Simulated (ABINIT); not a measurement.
# MgO (P6_3mc): a self-consistent loop beyond G0W0, cycle by cycle, part 2 of 2

Aim: iterate the self-energy on MgO (P6_3mc) and follow the gap from cycle to cycle.

ABINIT 10.8.3; LDA and many-body steps on it, plane waves. Known limits of the many-body steps: not at the basis limit; coarse k mesh.

So far. Step 3 (Screening, 3×3×4 mesh, 243 bands, screening to 244.9 eV): Local fields lower ε∞ by 8 %. On a Γ-centred mesh this coarse the value itself is usually too large, while a short band sum pulls it down. Step 4 (G0W0): The gap on the mesh goes from 3.38 eV to 5.67 eV, a correction of +2.29 eV.

## 5. evGW0, cycle 1

This step: evGW0 on LDA, plane waves, norm-conserving pseudopotentials.

Contents of run.abi:

```
acell 3*1.0 Angstrom
rprim 
  3.307786986490 0.000000000027 0.000000000000
  -1.653893493269 2.864627560595 0.000000000000
  0.000000000000 0.000000000000 4.982881670000
ntypat 2
znucl 12 8
natom 4
typat 1 1 2 2
xred 
  0.333333333333 0.666666666667 0.002159740000
  0.666666666667 0.333333333333 0.502159740000
  0.333333333333 0.666666666667 0.402440260000
  0.666666666667 0.333333333333 0.902440260000
pp_dirpath "pseudos"
pseudos "Mg.upf, O.upf"
ecut 38
ngkpt 3 3 4
nshiftk 1
shiftk 0 0 0
kptopt 1
chksymbreak 0
istwfk *1
occopt 1
irdwfk 1
optdriver 4
nband 243
gwcalctyp 10
ecutsigx 38
symsigma 1
nkptgw 9
kptgw 
  0.0000000000 0.0000000000 0.0000000000
  0.3333333333 0.0000000000 0.0000000000
  0.3333333333 0.3333333333 0.0000000000
  0.0000000000 0.0000000000 0.2500000000
  0.3333333333 0.0000000000 0.2500000000
  0.3333333333 0.3333333333 0.2500000000
  0.0000000000 0.0000000000 0.5000000000
  0.3333333333 0.0000000000 0.5000000000
  0.3333333333 0.3333333333 0.5000000000
bdgw 
  11 40
  11 40
  11 40
  11 40
  11 40
  11 40
  11 40
  11 40
  11 40
ecuteps 9
irdscr 1
ppmodel 1
indata_prefix "in"
outdata_prefix "out"
tmpdata_prefix "tmp"
```

The run is started by

```console
$ OMP_NUM_THREADS=1 mpirun -n 8 abinit run.abi > log
```

Log:

```text
.Version 10.8.3 of ABINIT. v10.8.2 released Aug 2026.

 Symmetries : space group P6_3 m c (#186); Bravais hP (primitive hexag.)
[... echo of the input left out ...]
== DATASET  1 ==================================================================
-   mpi_nproc: 8, omp_nthreads: 1 (-1 if OMP is not activated)

--- !DatasetInfo
iteration_state: {dtset: 1, }
dimensions: {natom: 4, nkpt: 9, mband: 243, nsppol: 1, nspinor: 1, nspden: 1, mpw: 3588, }
cutoff_energies: {ecut:  38.0, pawecutdg:  -1.0, }
electrons: {nelect:   3.20000000E+01, charge:   0.00000000E+00, occopt:   1.00000000E+00, tsmear:   1.00000000E-02, }

 SIGMA: Calculation of the GW corrections

 Based on a program developped by R.W. Godby, V. Olevano, G. Onida, and L. Reining.
 Incorporated in ABINIT by V. Olevano, G.-M. Rignanese, and M. Torrent.
.Using double precision arithmetic ; gwpc =  8

[... cell and pseudopotentials left out ...]
--------------------------------------------------------------------------------

 ==== K-mesh for the wavefunctions ====
 Number of points in the irreducible wedge :     9
[... list of points left out ...]
 Together with 12 symmetry operations and time-reversal symmetry
 yields    36 points in the full Brillouin Zone.

 ==== Q-mesh for screening function ====
 Number of points in the irreducible wedge :     9
[... list of points left out ...]
 Together with 12 symmetry operations and time-reversal symmetry
 yields    36 points in the full Brillouin Zone.

 vcoul_init : cutoff-mode = AUXILIARY_FUNCTION
 q-points for optical limit:   1
     1)      0.000010    0.000020    0.000030
 setmesh: FFT mesh size selected  =    32x   32x   54
          total number of points  =        55296

 Number of electrons calculated from density =   32.0000; Expected =   32.0000
[...]
spin       : 1
KS_gap     :    7.848
QP_gap     :   10.563
Delta_QP_KS:    2.715
data: !SigmaeeData |
     Band     E_DFT   <VxcDFT>   E(N-1)  <Hhartree>   SigX  SigC[E(N-1)]    Z     dSigC/dE  Sig[E(N)]  DeltaE  E(N)_pert E(N)_diago
[...]
--- !SelfEnergy_ee
iteration_state: {dtset: 1, }
kpoint     : [   0.333,    0.333,    0.500, ]
spin       : 1
KS_gap     :    8.702
QP_gap     :   11.407
Delta_QP_KS:    2.705
data: !SigmaeeData |
     Band     E_DFT   <VxcDFT>   E(N-1)  <Hhartree>   SigX  SigC[E(N-1)]    Z     dSigC/dE  Sig[E(N)]  DeltaE  E(N)_pert E(N)_diago
[...]
39    34.023   -10.525    34.023    44.548    -2.798    -6.087     0.713    -0.402    -9.355     1.170    35.193    35.664
       40    34.023   -10.525    34.023    44.548    -2.798    -6.087     0.713    -0.402    -9.355     1.170    35.193    35.664

 New Fermi energy :        1.329732E-01 Ha ,    3.618385E+00 eV

 === QP Band Gaps ===
  >>>> For spin  1
   Minimum direct gap =   6.1626 [eV], located at k-point      :   0.0000  0.0000  0.0000
   Fundamental gap    =   6.1626 [eV], Top of valence bands at :   0.0000  0.0000  0.0000
                                       Bottom of conduction at :   0.0000  0.0000  0.0000

 writing QP data on file : out_QPS

 Convergence of QP corrections
 >>>>> For spin  1 <<<<<
.  kptgw no:  1; Maximum DeltaE = (   1.139   0.000) for band index: 17
.  kptgw no:  2; Maximum DeltaE = (  -1.283   0.000) for band index: 15
.  kptgw no:  3; Maximum DeltaE = (   1.995  -0.001) for band index: 24
[...]
.  kptgw no:  8; Maximum DeltaE = (   1.418   0.000) for band index: 18
.  kptgw no:  9; Maximum DeltaE = (  -1.248  -0.000) for band index: 15

== END DATASET(S) ==============================================================
================================================================================

 -outvars: echo values of variables after computation  --------
           etotal      0.0000000000E+00
            nband         243
             nkpt           9
          spgroup         186
 [... the other variables as echoed above ...]

 Calculation completed.
```

It took 15 min on 8 MPI ranks of Arm Neoverse V2, shared host; peak memory 4.1 GiB.

This step gave:

* quasiparticle gap on the mesh: 6.163 eV
* gap of the density functional on the mesh: 3.379 eV
* k of the valence top: 0, 0, 0
* k of the conduction bottom: 0, 0, 0
* Z at the valence top: 0.792
* Z at the conduction bottom: 0.855
* least direct quasiparticle gap on the computed points: 6.163 eV

Against G0W0 in ABINIT (3×3×4 mesh, 243 bands, screening to 244.9 eV, Godby-Needs plasmon pole), the gap moves by +0.495 eV. This first cycle still uses the starting levels; it takes the full correction, at all points of the mesh, and its linearised value is 5.668 eV.

## 6. evGW0, cycle 2

The corrected levels of the last cycle go back in.

run.abi: that of step 5 with these lines changed.

```diff
@@ -54,2 +54,3 @@
 ppmodel 1
+irdqps 1
 indata_prefix "in"
```

Log:

```text
.Version 10.8.3 of ABINIT. v10.8.2 released Aug 2026.

 Symmetries : space group P6_3 m c (#186); Bravais hP (primitive hexag.)
[... echo of the input left out ...]
== DATASET  1 ==================================================================
-   mpi_nproc: 8, omp_nthreads: 1 (-1 if OMP is not activated)

--- !DatasetInfo
iteration_state: {dtset: 1, }
dimensions: {natom: 4, nkpt: 9, mband: 243, nsppol: 1, nspinor: 1, nspden: 1, mpw: 3588, }
cutoff_energies: {ecut:  38.0, pawecutdg:  -1.0, }
[...]
.  kptgw no:  3; Maximum DeltaE = (  -0.111  -0.003) for band index: 26
[...]
.  kptgw no:  8; Maximum DeltaE = (  -0.076   0.017) for band index:  1
.  kptgw no:  9; Maximum DeltaE = (  -0.086   0.000) for band index: 25

== END DATASET(S) ==============================================================
================================================================================

 -outvars: echo values of variables after computation  --------
           etotal      0.0000000000E+00
            nband         243
             nkpt           9
          spgroup         186
 [... the other variables as echoed above ...]

 Calculation completed.
```

Elapsed: 15 min, on 8 MPI ranks; peak memory 4.1 GiB; 2 h of CPU time.

This step gave:

* quasiparticle gap on the mesh: 6.022 eV
* gap of the density functional on the mesh: 3.379 eV
* k of the valence top: 0, 0, 0
* k of the conduction bottom: 0, 0, 0
* least direct quasiparticle gap on the computed points: 6.022 eV

Against the cycle before, the gap moves by −0.141 eV.

## 7. evGW0, cycle 3

run.abi is that of step 6.

Log:

```text
.Version 10.8.3 of ABINIT. v10.8.2 released Aug 2026.

 Symmetries : space group P6_3 m c (#186); Bravais hP (primitive hexag.)
[... echo of the input left out ...]
== DATASET  1 ==================================================================
-   mpi_nproc: 8, omp_nthreads: 1 (-1 if OMP is not activated)

--- !DatasetInfo
iteration_state: {dtset: 1, }
dimensions: {natom: 4, nkpt: 9, mband: 243, nsppol: 1, nspinor: 1, nspden: 1, mpw: 3588, }
cutoff_energies: {ecut:  38.0, pawecutdg:  -1.0, }
[...]
.  kptgw no:  3; Maximum DeltaE = (   0.045  -0.001) for band index: 29
[...]
.  kptgw no:  8; Maximum DeltaE = (   0.028  -0.050) for band index: 29
.  kptgw no:  9; Maximum DeltaE = (   0.005   0.001) for band index: 25

== END DATASET(S) ==============================================================
================================================================================

 -outvars: echo values of variables after computation  --------
           etotal      0.0000000000E+00
            nband         243
             nkpt           9
          spgroup         186
 [... the other variables as echoed above ...]

 Calculation completed.
```

Wall time 15 min (8 MPI ranks); peak memory 4.1 GiB.

This step gave:

```
quasiparticle gap on the mesh                         : 6.025 eV
gap of the density functional on the mesh             : 3.379 eV
k of the valence top                                  : 0, 0, 0
k of the conduction bottom                            : 0, 0, 0
least direct quasiparticle gap on the computed points : 6.025 eV
```

Against the cycle before, the gap moves by +0.003 eV.

## 8. The runs together

Times are wall times on 8 MPI ranks of Arm Neoverse V2, shared host, good to a factor of about two. A run's time includes the screening step that it read.

```csv
run,mesh,bands,screening cutoff (eV),DFT gap (eV),gap on the mesh (eV),direct (eV),ε∞ used,time
G0W0,3×3×4,243,244.9,3.379,5.668,5.668,3.08,76 s
"evGW0, cycle 1",3×3×4,243,244.9,3.379,6.163,6.163,3.08,16 min
"evGW0, cycle 2",3×3×4,243,244.9,3.379,6.022,6.022,3.08,16 min
"evGW0, cycle 3",3×3×4,243,244.9,3.379,6.025,6.025,3.08,16 min
```

## 9. What came out

```
G0W0           : 5.668 eV
evGW0, cycle 1 : 6.163 eV
evGW0, cycle 2 : 6.022 eV
evGW0, cycle 3 : 6.025 eV
known limits   : not at the basis limit; coarse k mesh
```

In words: Only the bands that the input lists are updated; the others, empty or deep, keep the functional's energies or take a rigid shift. evGW0 ends at 6.02 eV, +0.36 eV from G0W0, after 3 cycles that took 45 min beside the first screening; the last moved the gap by 0.003 eV. The first cycle of evGW0 takes the full correction, without the factor Z, so it overshoots the one-shot value. Bands and cutoff are finite, so the gap is not at the basis limit. The miss can reach some tenths of an eV and take either sign; the mesh is an error of its own. The 3×3×4 mesh is coarse for this cell, which bears on the long-range parts of exchange and screening.

[Paths, hosts, dates, memory and timing lines, banners, echoed tables and standing remarks are left out of the program output.]

[Logs are printed without paths, hosts, clocks, repeated set-up lines and the standing remarks that a program may print on its own settings, such as how far it seeks lower states.]

[Runs of the session that timed out or met a known fault of the program may be left out.]

[Hosts, paths, dates, database ids (printed as entryN), source tags and the programs' standing remarks are cut or masked in the printed files.]

[G0W0 gaps are taken among the corrected bands and points alone; a level outside them can change the order at an edge.]

[Where the unnamed code stands beside ABINIT at settings called matched, ABINIT's density can come from a denser mesh and the files from another edition; pairs whose starting gaps differed by over 0.03 eV were left out, so agreement reads better than it is.]
